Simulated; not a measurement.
Entries from a set of simulations; values are calculated unless marked as measured.

**Phonons of InAs (F-43m)**

Symmetry: F-43m, No. 216, cubic system. The conventional cell has a = 6.187 Å, b = 6.187 Å, c = 6.187 Å, α = 90.00°, β = 90.00°, γ = 90.00°. Nearest to In lie 4 As at 2.68 Å. Nearest to As lie 4 In at 2.68 Å. Farther neighbours are not listed.

```xyz
2
Lattice="0.0000 3.0934 3.0934 3.0934 0.0000 3.0934 3.0934 3.0934 0.0000" Properties=species:S:1:pos:R:3 pbc="T T T"
In    0.0000    0.0000    0.0000
As    1.5467    1.5467    1.5467
```

| Item | Value |
| --- | --- |
| method | DFT PBE, scalar-relativistic, plane waves, PAW; PAW set soft_1 |
| program | unnamed code |
| settings of one run | cutoff 420 eV, 4×4×4 k-mesh, Methfessel-Paxton occupations, smearing width 0.2 eV, 2×2×2 q-mesh, PAW set soft 1 |
| cost | 7 runs, 3.9 min in all on 4 threads of Arm Neoverse V1, shared host (the runs of this entry) |
| notes | The program’s warnings: phonon interpolation lacks dipole term, phonon interpolation lacks quadrupole term and unresolved pair at count. The crystal may be a metal at this level alone. |
| phonon run of the rows without a label of their own | PBE, q 2×2×2, k 4×4×4 |
| softest mode on the q mesh | 41.1 cm⁻¹ at q = (0.5, 0, 0) |
| highest frequency, solved or plainly interpolated | 204 cm⁻¹ |

No coupling constant or resistivity was obtained: no band crosses the Fermi level on the mesh.

[Logs are printed without paths, hosts, clocks, repeated set-up lines and the standing remarks that a program may print on its own settings, such as how far it seeks lower states.]

[Hosts, paths, dates, database ids (printed as entryN), source tags and the programs' standing remarks are cut or masked in the printed files.]
